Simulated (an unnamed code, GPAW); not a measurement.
# Accuracy in the optics of NaCrCl3 (model structure)

How far do the settings move the optical read-outs of NaCrCl3 (model structure)? The cell was made here by substitution or stacking, whether or not such a phase is known. It was built so: All F replaced by Cl and K replaced by Na in the P4/mmm structure of KCrF3. The cell is first relaxed with the unnamed code.

Program: GPAW 26.7.0. Level of theory: DFT, RPBE, plane-wave PAW (GPAW data sets), scalar-relativistic, RPA, optical limit. Results are calculated unless marked as measured.

### Step 1. The structure

The structure is tetragonal, space group P4/mmm (No. 123). The conventional cell has a = 4.797 Å, b = 4.797 Å, c = 5.392 Å, α = 90.00°, β = 90.00°, γ = 90.00°. Cr has 6 Cl at 2.40 to 2.70 Å nearest. Nearest to Cl lie 2 Cr at 2.40 Å. Cl has 2 Cr at 2.70 Å and 4 Na at 3.39 Å nearest. Nearest to Na lie 4 Cl at 3.39 Å. All F replaced by Cl and K replaced by Na in the P4/mmm structure of KCrF3. Farther neighbours and most contacts between anions are not listed.

### Step 2. Relaxation

The structure was built or cut out here, so it is relaxed before any spectrum is computed.

This step: DFT, RPBE, plane-wave PAW, default files, scalar-relativistic, relaxation (unnamed code).

The input, input.yaml:

```yaml
crystal:
  lattice:
    - [4.79742365, 0.0, 0.0]
    - [0.0, 4.79742365, 0.0]
    - [0.0, 0.0, 5.39162371]
  atoms:
    - { symbol: Cr, position: [0.0, 0.0, 0.0], spin: 3.0 }
    - { symbol: Cl, position: [0.5, 0.0, 0.0] }
    - { symbol: Cl, position: [0.0, 0.5, 0.0] }
    - { symbol: Cl, position: [0.0, 0.0, 0.5] }
    - { symbol: Na, position: [0.5, 0.5, 0.5] }
magnetization:
  spin_polarized: true
kpoints:
  mp_grid: { grid: [5, 5, 4] }
scf:
  occupations: { method: fermi_dirac, width: 0.05 }
hamiltonian:
  xc: rpbe
output:
  forces: true
  stress: true
relax:
  f_tol: 0.02
  max_steps: 50
  cell: {}
```

Run with:

```sh
dft run input.yaml --threads 1 --pin off --max-ram 4096MiB --backend cpu --events-out ev --progress --plain --runs-dir out
```

Numbers of over 12 decimals in the logs are rounded to 6 here.

The program printed:

```text
Engine: dft, x86_64-unknown-linux-gnu
Pseudopotentials: kind: paw
Pseudopotential: Cr, paw, valence charge 14, recommended cutoff 420 eV (normal), Cr.paw
Pseudopotential: Cl, paw, valence charge 7, recommended cutoff 420 eV (normal), Cl.paw
Pseudopotential: Na, paw, valence charge 9, recommended cutoff 420 eV (normal), Na.paw
Functional definition: RPBE
[...]
cell:  # Å, volume = 125.8740 Å³
    - [5.027517, 0, 0.0]
    - [0, 5.027517, 0.0]
    - [0.0, 0.0, 4.979996]
  atoms:
    - { symbol: Cr, position: [0, 0, 0.0] }
    - { symbol: Cl, position: [0.5, 0, 0.0] }
    - { symbol: Cl, position: [0, 0.5, 0.0] }
    - { symbol: Cl, position: [0, 0, 0.5] }
    - { symbol: Na, position: [0.5, 0.5, 0.5] }
[key lines of the parts left out:]
SCF converged after 11 iterations
Magnetization: 4.0000 μB (24.0000 up, 20.0000 down)
Free energy (F): -8127.294910 eV
Fermi energy:    4.714146 eV
P = ⅓ Tr σ = 0.0178 GPa (0.178 kbar)
```

Elapsed: 28 s, on 1 thread of AMD EPYC 9R45, shared host; peak memory 0.51 GiB.

The steps of the relaxation:

```
step  energy less that of the first step (eV)  largest force component (eV/Å)  pressure (GPa)  volume (Å³)
   1                                   0.0000                          0.0000            1.21       124.09
   2                                  -0.0454                          0.0000            0.50       125.80
   3                                  -0.1226                          0.0000            0.00       125.97
   4                                  -0.1258                          0.0000            0.21       125.14
   5                                  -0.1287                          0.0000            0.00       125.87
  6*                                  -0.1292                          0.0000            0.02       125.87
```

Relaxation steps marked * repeat the geometry before them on a plane-wave basis chosen anew for their cell, so energy and pressure can jump there.

The run keeps the 16 symmetry operations that it works with, so distortions that break them were not tested.

| conventional cell, symmetrised | before | after | change |
| --- | --- | --- | --- |
| a (Å) | 4.797 | 5.028 | +4.8 % |
| b (Å) | 4.797 | 5.028 | +4.8 % |
| c (Å) | 5.392 | 4.980 | -7.6 % |
| volume (Å³/atom) | 24.82 | 25.17 | +1.4 % |

Final coordinates:

```cif
data_structure
_symmetry_space_group_name_H-M 'P 1'
_symmetry_Int_Tables_number 1
_cell_length_a 5.0275
_cell_length_b 5.0275
_cell_length_c 4.9800
_cell_angle_alpha 90.000
_cell_angle_beta 90.000
_cell_angle_gamma 90.000
_cell_volume 125.87
loop_
_atom_site_label
_atom_site_type_symbol
_atom_site_fract_x
_atom_site_fract_y
_atom_site_fract_z
_atom_site_occupancy
Cr1 Cr 0.00000 0.00000 0.00000 1
Cl2 Cl 0.50000 0.00000 0.00000 1
Cl3 Cl 0.00000 0.50000 0.00000 1
Cl4 Cl 0.00000 0.00000 0.50000 1
Na5 Na 0.50000 0.50000 0.50000 1
```

The relaxation ends with a pressure of 0.02 GPa.

### Step 3. Ground state

First the ground state: is it a metal or has it a gap?

This step: DFT, RPBE, plane-wave PAW (GPAW data sets), scalar-relativistic, ground state (GPAW 26.7.0).

The input, gs.py:

```python
from ase import Atoms
from ase.dft.bandgap import bandgap
from gpaw import GPAW, PW, FermiDirac

atoms = Atoms(['Cr', 'Cl', 'Cl', 'Cl', 'Na'],
              cell=[[5.02751681, 0.00000000, 0.00000000],
                    [0.00000000, 5.02751681, 0.00000000],
                    [0.00000000, 0.00000000, 4.97999638]],
              scaled_positions=[[1.00000000, 0.00000000, 0.00000000],
                                [0.50000000, 0.00000000, 0.00000000],
                                [0.00000000, 0.50000000, 0.00000000],
                                [0.00000000, 0.00000000, 0.50000000],
                                [0.50000000, 0.50000000, 0.50000000]],
              pbc=[True, True, True])
atoms.set_initial_magnetic_moments([3.0, 0.0, 0.0, 0.0, 0.0])
atoms.calc = GPAW(mode=PW(450), xc='RPBE', kpts={'size': (5, 5, 5), 'gamma': True},
                  occupations=FermiDirac(0.05), maxiter=150, txt='gs.txt')
print('energy (eV)', atoms.get_potential_energy())
print('Fermi level (eV)', atoms.calc.get_fermi_level())
print('valence electrons', atoms.calc.get_number_of_electrons())
print('gap (eV)', bandgap(atoms.calc, output=None)[0])
print('direct gap (eV)', bandgap(atoms.calc, direct=True, output=None)[0])
print('moments', atoms.get_magnetic_moments().round(3).tolist())
atoms.calc.write('gs.gpw')
```

Run with:

```sh
OMP_NUM_THREADS=1 python gs.py
```

The program printed:

```text
__  _  _
 | _ |_)|_||  |
 |__||  | ||/\| - 26.7.0

Versions:
  Python: 3.12.14
  ASE:    3.29.0
  Numpy:  2.5.5
  Scipy:  1.18.1
  Libxc:  7.0.0

Input parameters:
  mode=PW(ecut=450.000000),
  kpts=MonkhorstPack(size=(5, 5, 5), gamma=True),
  maxiter=150,
  occupations=Occupations(name='fermi-dirac', width=0.05, fixmagmom=False),
  xc=XC(name='RPBE')

Diagonalizing LCAO Hamiltonian
Converting LCAO to pw mode
[...]
|         24 |        10.380 |     0.000 |        11.037 |     0.000 |
|        ... |               |           |               |           |
|         26 |        10.440 |     0.000 |        11.608 |     0.000 |

No gap
No difference between direct/indirect transitions

--- standard output ---
energy (eV) -21.106413
Fermi level (eV) 2.983921
valence electrons 34.0
gap (eV) 0.0
direct gap (eV) 0.0
moments [3.493, -0.002, -0.002, -0.001, 0.001]
[key lines of the parts left out:]
Converged in 10 steps
Free energy:     -21.111364
dipole moment: (-49.596479, -49.596479, -49.128217)  # |e|*Ang
```

Numbers from this step:

* energy: -21.11 eV
* Fermi energy: 2.984 eV
* electrons: 34
* site moments: 3.493, -0.002, -0.002, -0.001, 0.001 μB

There are states at the Fermi level within the smearing, so the occupations stay smeared and the carriers get a Drude term.

### Step 4. Bands for the response

The response needs many more empty bands than the density does.

This step: DFT, RPBE, plane-wave PAW (GPAW data sets), scalar-relativistic, bands at fixed density (GPAW 26.7.0).

The input, nscf.py:

```python
from ase.dft.bandgap import bandgap
from gpaw import GPAW, FermiDirac

calc = GPAW('gs.gpw').fixed_density(kpts={'size': (8, 8, 8), 'gamma': True}, nbands=64, convergence={'bands': 58},
                                    occupations=FermiDirac(0.05), txt='nscf.txt')
print('gap (eV)', bandgap(calc, output=None)[0])
print('direct gap (eV)', bandgap(calc, direct=True, output=None)[0])
print('top band over the Fermi level (eV)', min(calc.get_eigenvalues(kpt=k)[57] for k in range(len(calc.get_ibz_k_points()))) - calc.get_fermi_level())
calc.write('full.gpw', mode='all')
```

Run with:

```sh
OMP_NUM_THREADS=1 python nscf.py
```

The program printed:

```text
Diagonalizing LCAO Hamiltonian
Converting LCAO to pw mode
convergence criteria:
- Maximum integral of absolute [eigenst]ate change: 4e-08 eV^2 / valence electron
maximum number of iterations: 150

SCF iterations
|iter     |      energy | eigst |  dens |  magmom |
|iter:   1||             | +3.38 |       |  +4.0000|
|iter:   2||             | +2.18 |       |  +4.0000|
|iter:   3||             | +1.46 |       |  +4.0000|
[...]
|iter:  23||             | -7.30 |       |  +4.0000|
|iter:  24||             | -7.35 |       |  +4.0000|
|iter:  25||             | -7.47c|       |  +4.0000|
SCF steps: 25
  __  _  _
 | _ |_)|_||  |
 |__||  | ||/\| - 26.7.0

Versions:
  Python: 3.12.14
  ASE:    3.29.0
  Numpy:  2.5.5
  Scipy:  1.18.1
  Libxc:  7.0.0

Input parameters:
  mode=PW(ecut=450.000000),
  convergence={'bands': 58},
  gpts=array([25, 25, 25]),
  kpts=MonkhorstPack(size=(8, 8, 8), gamma=True),
  maxiter=150,
  nbands=64,
  occupations=Occupations(name='fermi-dirac', width=0.05, fixmagmom=False),
  parallel={},
  xc=XC(name='RPBE')

--- standard output ---
gap (eV) 0.0
direct gap (eV) 0.0
top band over the Fermi level (eV) 19.826708
```

### Step 5. Dielectric function, RPA

Transitions between filled and empty bands, summed over the zone, give the optical response, so mesh, band count and broadening shape it.

The induced potential is part of this response.

This step: DFT, RPBE, plane-wave PAW (GPAW data sets), scalar-relativistic, RPA, optical limit (GPAW 26.7.0).

The input, df.py:

```python
from gpaw.response.df import DielectricFunction

df = DielectricFunction('full.gpw', frequencies={'type': 'nonlinear', 'domega0': 0.03, 'omega2': 8},
                        ecut=80,
                        eta=0.15,
                        nbands=58,
                        rate=0.1,
                        txt='df.txt')
for direction in ['x', 'z']:
    df.get_dielectric_function(xc='RPA', direction=direction, filename=f'df_{direction}.csv')
```

Run with:

```sh
OMP_NUM_THREADS=1 python df.py
```

The program printed:

```text
Using integrator: PointIntegrator
NonLinearFrequencyDescriptor(from 0.000 to 47.253 eV, 458 points)
Nonperiodic BCs:  [False False False]
Using integrator: PointIntegrator
NonLinearFrequencyDescriptor(from 0.000 to 47.253 eV, 458 points)
Nonperiodic BCs:  [False False False]
Using integrator: PointIntegrator

Calculating chi0 body with:
    Ground state adapter containing:
    Number of spins: 2
    Number of kpoints: 512
    Number of irreducible kpoints: 75
    Number of completely occupied states: 15
    Number of partially occupied states: 20

[...]
Integral kind: spectral function wings

Calculating drude chi0 with:
    Number of frequency points:458
    Plasma frequency decay rate: 0.1 eV

    Ground state adapter containing:
    Number of spins: 2
    Number of kpoints: 512
    Number of irreducible kpoints: 75
    Number of completely occupied states: 15
    Number of partially occupied states: 20

Symmetries of q_c:
    Direct symmetries (Uq -> q): 16
    Indirect symmetries (TUq -> q): 0
In total 16 allowed symmetries.

75 groups of equivalent kpoints. 85.3515625% reduction.

Integral kind: intraband
Plasma frequency:
[[1.32-0.j 0.  +0.j 0.  +0.j]
 [0.  +0.j 1.32-0.j 0.  +0.j]
 [0.  +0.j 0.  +0.j 1.28+0.j]]
```

The Im ε has structure finer than the step of the table below, so its rows give means over 1 eV, whole bins alone (the curve runs from 0.305 to 19.8 eV). Peaks (eV: height): E ∥ x 5.3: 2.50, 8.3: 2.36, 13.4: 2.23; E ∥ z 5.3: 2.56, 8.3: 2.37, 13.4: 2.22.

Sum at mesh points, not converged in k. Im ε against photon energy; means over each step:

| photon energy (eV) | E ∥ x | E ∥ z |
| --- | --- | --- |
| 1 | 2.97 | 2.85 |
| 2 | 0.263 | 0.257 |
| 3 | 0.257 | 0.250 |
| 4 | 0.543 | 0.542 |
| 5 | 1.68 | 1.68 |
| 6 | 1.52 | 1.55 |
| 7 | 1.42 | 1.45 |
| 8 | 2.08 | 2.11 |
| 9 | 2.04 | 2.06 |
| 10 | 2.04 | 2.03 |
| 11 | 1.62 | 1.61 |
| 12 | 1.63 | 1.59 |
| 13 | 1.90 | 1.90 |
| 14 | 1.71 | 1.72 |
| 15 | 1.35 | 1.36 |
| 16 | 1.48 | 1.46 |
| 17 | 1.14 | 1.13 |
| 18 | 1.24 | 1.24 |
| 19 | 0.848 | 0.886 |

### Step 6. Carrier damping, 0.4 eV

The Drude term's damping is changed.

df.py: that of step 5 with these lines changed.

```diff
@@ -6,5 +6,5 @@
                         nbands=58,
-                        rate=0.1,
+                        rate=0.4,
                         txt='df.txt')
-for direction in ['x', 'z']:
+for direction in ['x']:
     df.get_dielectric_function(xc='RPA', direction=direction, filename=f'df_{direction}.csv')
```

Run with:

```sh
OMP_NUM_THREADS=1 python df.py
```

The program printed:

```text
Using integrator: PointIntegrator
NonLinearFrequencyDescriptor(from 0.000 to 47.253 eV, 458 points)
Nonperiodic BCs:  [False False False]
Using integrator: PointIntegrator
NonLinearFrequencyDescriptor(from 0.000 to 47.253 eV, 458 points)
Nonperiodic BCs:  [False False False]
Using integrator: PointIntegrator

Calculating chi0 body with:
    Ground state adapter containing:
    Number of spins: 2
    Number of kpoints: 512
    Number of irreducible kpoints: 75
    Number of completely occupied states: 15
    Number of partially occupied states: 20

[...]
Integral kind: spectral function wings

Calculating drude chi0 with:
    Number of frequency points:458
    Plasma frequency decay rate: 0.4 eV

    Ground state adapter containing:
    Number of spins: 2
    Number of kpoints: 512
    Number of irreducible kpoints: 75
    Number of completely occupied states: 15
    Number of partially occupied states: 20

Symmetries of q_c:
    Direct symmetries (Uq -> q): 16
    Indirect symmetries (TUq -> q): 0
In total 16 allowed symmetries.

75 groups of equivalent kpoints. 85.3515625% reduction.

Integral kind: intraband
Plasma frequency:
[[1.32-0.j 0.  +0.j 0.  +0.j]
 [0.  +0.j 1.32-0.j 0.  +0.j]
 [0.  +0.j 0.  +0.j 1.28+0.j]]
```

The runs together. Table of Im ε by photon energy; read off at these points:

| photon energy (eV) | base run | carrier damping, 0.4 eV |
| --- | --- | --- |
| 0.50 | 4.79 | - |
| 1.00 | 3.10 | - |
| 1.50 | 0.623 | 0.880 |
| 2.00 | 0.214 | 0.332 |
| 2.50 | 0.130 | 0.193 |
| 3.00 | 0.247 | 0.284 |
| 3.50 | 0.405 | 0.429 |
| 4.00 | 0.574 | 0.590 |
| 4.50 | 0.597 | 0.609 |
| 5.00 | 1.87 | 1.88 |
| 5.32 | 2.50 | 2.51 |
| 5.50 | 2.29 | 2.30 |
| 6.00 | 1.47 | 1.47 |
| 6.50 | 1.20 | 1.21 |
| 7.00 | 1.62 | 1.62 |
| 7.50 | 1.61 | 1.61 |
| 8.00 | 2.11 | 2.11 |
| 8.27 | 2.36 | 2.37 |
| 8.50 | 2.23 | 2.23 |
| 9.00 | 1.98 | 1.98 |
| 9.50 | 2.05 | 2.06 |
| 10.00 | 2.07 | 2.08 |
| 10.50 | 1.82 | 1.82 |
| 11.00 | 1.58 | 1.58 |
| 11.50 | 1.47 | 1.47 |
| 12.00 | 1.65 | 1.65 |
| 12.50 | 1.74 | 1.74 |
| 13.00 | 1.85 | 1.85 |
| 13.43 | 2.23 | 2.23 |
| 13.50 | 2.20 | 2.20 |
| 14.00 | 1.65 | 1.65 |
| 14.50 | 1.46 | 1.46 |
| 15.00 | 1.36 | 1.36 |
| 15.50 | 1.35 | 1.35 |
| 16.00 | 1.60 | 1.60 |
| 16.50 | 1.39 | 1.39 |
| 17.00 | 1.09 | 1.09 |
| 17.50 | 1.04 | 1.04 |
| 17.94 | 1.45 | 1.45 |
| 18.00 | 1.45 | 1.45 |
| 18.50 | 1.01 | 1.01 |
| 19.00 | 0.864 | 0.864 |
| 19.50 | 0.713 | 0.713 |

The most distinct maxima of the Im ε (base run) lie at 5.32, 8.27 and 13.43 eV, the highest at 5.32 eV. 

### Step 7. Local-field cutoff, 130 eV

The size of the dielectric matrix is changed.

The input, df.py:

```python
from gpaw.response.df import DielectricFunction

df = DielectricFunction('full.gpw', frequencies={'type': 'nonlinear', 'domega0': 0.03, 'omega2': 8},
                        ecut=130,
                        eta=0.15,
                        nbands=58,
                        rate=0.1,
                        txt='df.txt')
for direction in ['z']:
    df.get_dielectric_function(xc='RPA', direction=direction, filename=f'df_{direction}.csv')
```

Run with:

```sh
OMP_NUM_THREADS=1 python df.py
```

The program printed:

```text
Using integrator: PointIntegrator
NonLinearFrequencyDescriptor(from 0.000 to 47.253 eV, 458 points)
Nonperiodic BCs:  [False False False]
Using integrator: PointIntegrator
NonLinearFrequencyDescriptor(from 0.000 to 47.253 eV, 458 points)
Nonperiodic BCs:  [False False False]
Using integrator: PointIntegrator

Calculating chi0 body with:
    Ground state adapter containing:
    Number of spins: 2
    Number of kpoints: 512
    Number of irreducible kpoints: 75
    Number of completely occupied states: 15
    Number of partially occupied states: 20

[...]
Integral kind: spectral function wings

Calculating drude chi0 with:
    Number of frequency points:458
    Plasma frequency decay rate: 0.1 eV

    Ground state adapter containing:
    Number of spins: 2
    Number of kpoints: 512
    Number of irreducible kpoints: 75
    Number of completely occupied states: 15
    Number of partially occupied states: 20

Symmetries of q_c:
    Direct symmetries (Uq -> q): 16
    Indirect symmetries (TUq -> q): 0
In total 16 allowed symmetries.

75 groups of equivalent kpoints. 85.3515625% reduction.

Integral kind: intraband
Plasma frequency:
[[1.32-0.j 0.  +0.j 0.  +0.j]
 [0.  +0.j 1.32-0.j 0.  +0.j]
 [0.  +0.j 0.  +0.j 1.28+0.j]]
```

The Im ε has structure finer than the step of the table below, so its rows give means over 1 eV, whole bins alone (the curve runs from 0.305 to 19.8 eV). Peaks (eV: height): base run 5.3: 2.56, 8.3: 2.37, 13.4: 2.22; local-field cutoff, 130 eV 5.3: 2.57, 8.3: 2.34, 18.2: 1.71.

The runs together. The Im ε by photon energy; means over each step:

| photon energy (eV) | base run | local-field cutoff, 130 eV |
| --- | --- | --- |
| 1 | 2.85 | 2.84 |
| 2 | 0.257 | 0.256 |
| 3 | 0.250 | 0.250 |
| 4 | 0.542 | 0.539 |
| 5 | 1.68 | 1.68 |
| 6 | 1.55 | 1.54 |
| 7 | 1.45 | 1.44 |
| 8 | 2.11 | 2.09 |
| 9 | 2.06 | 2.03 |
| 10 | 2.03 | 2.01 |
| 11 | 1.61 | 1.59 |
| 12 | 1.59 | 1.55 |
| 13 | 1.90 | 1.59 |
| 14 | 1.72 | 1.67 |
| 15 | 1.36 | 1.39 |
| 16 | 1.46 | 1.41 |
| 17 | 1.13 | 1.20 |
| 18 | 1.24 | 1.38 |
| 19 | 0.886 | 0.990 |

### Step 8. Summary of results

The carriers' damping of 0.1 eV is typed, not computed; it shapes the response at the lowest energies. The magnetic state comes from one start and need not be the lowest. The curves end at 20 eV, about where the summed bands run out. In this version of GPAW the matrix elements of the optical limit are incomplete, which can lower ε − 1 by up to a tenth where first-row anions or d states rule, and shift it by more in d metals. GPAW's carrier term has the form −ωp²/(ω + i·rate)², which damps like twice the rate and fails at low energy, so the curves leave the lowest energies out. In the base run the sum runs over mesh points 0.16 Å⁻¹ apart with no interpolation, so peaks are partly noise of the mesh, and the Drude plasma energy, a sum over the Fermi surface, isn't converged.

[Machine, clock and banner lines and Python warnings are left out of the logs.]

[Logs are printed without paths, hosts, clocks, repeated set-up lines and the standing remarks that a program may print on its own settings, such as how far it seeks lower states.]

[Hosts, paths, dates, database ids (printed as entryN), source tags and the programs' standing remarks are cut or masked in the printed files.]
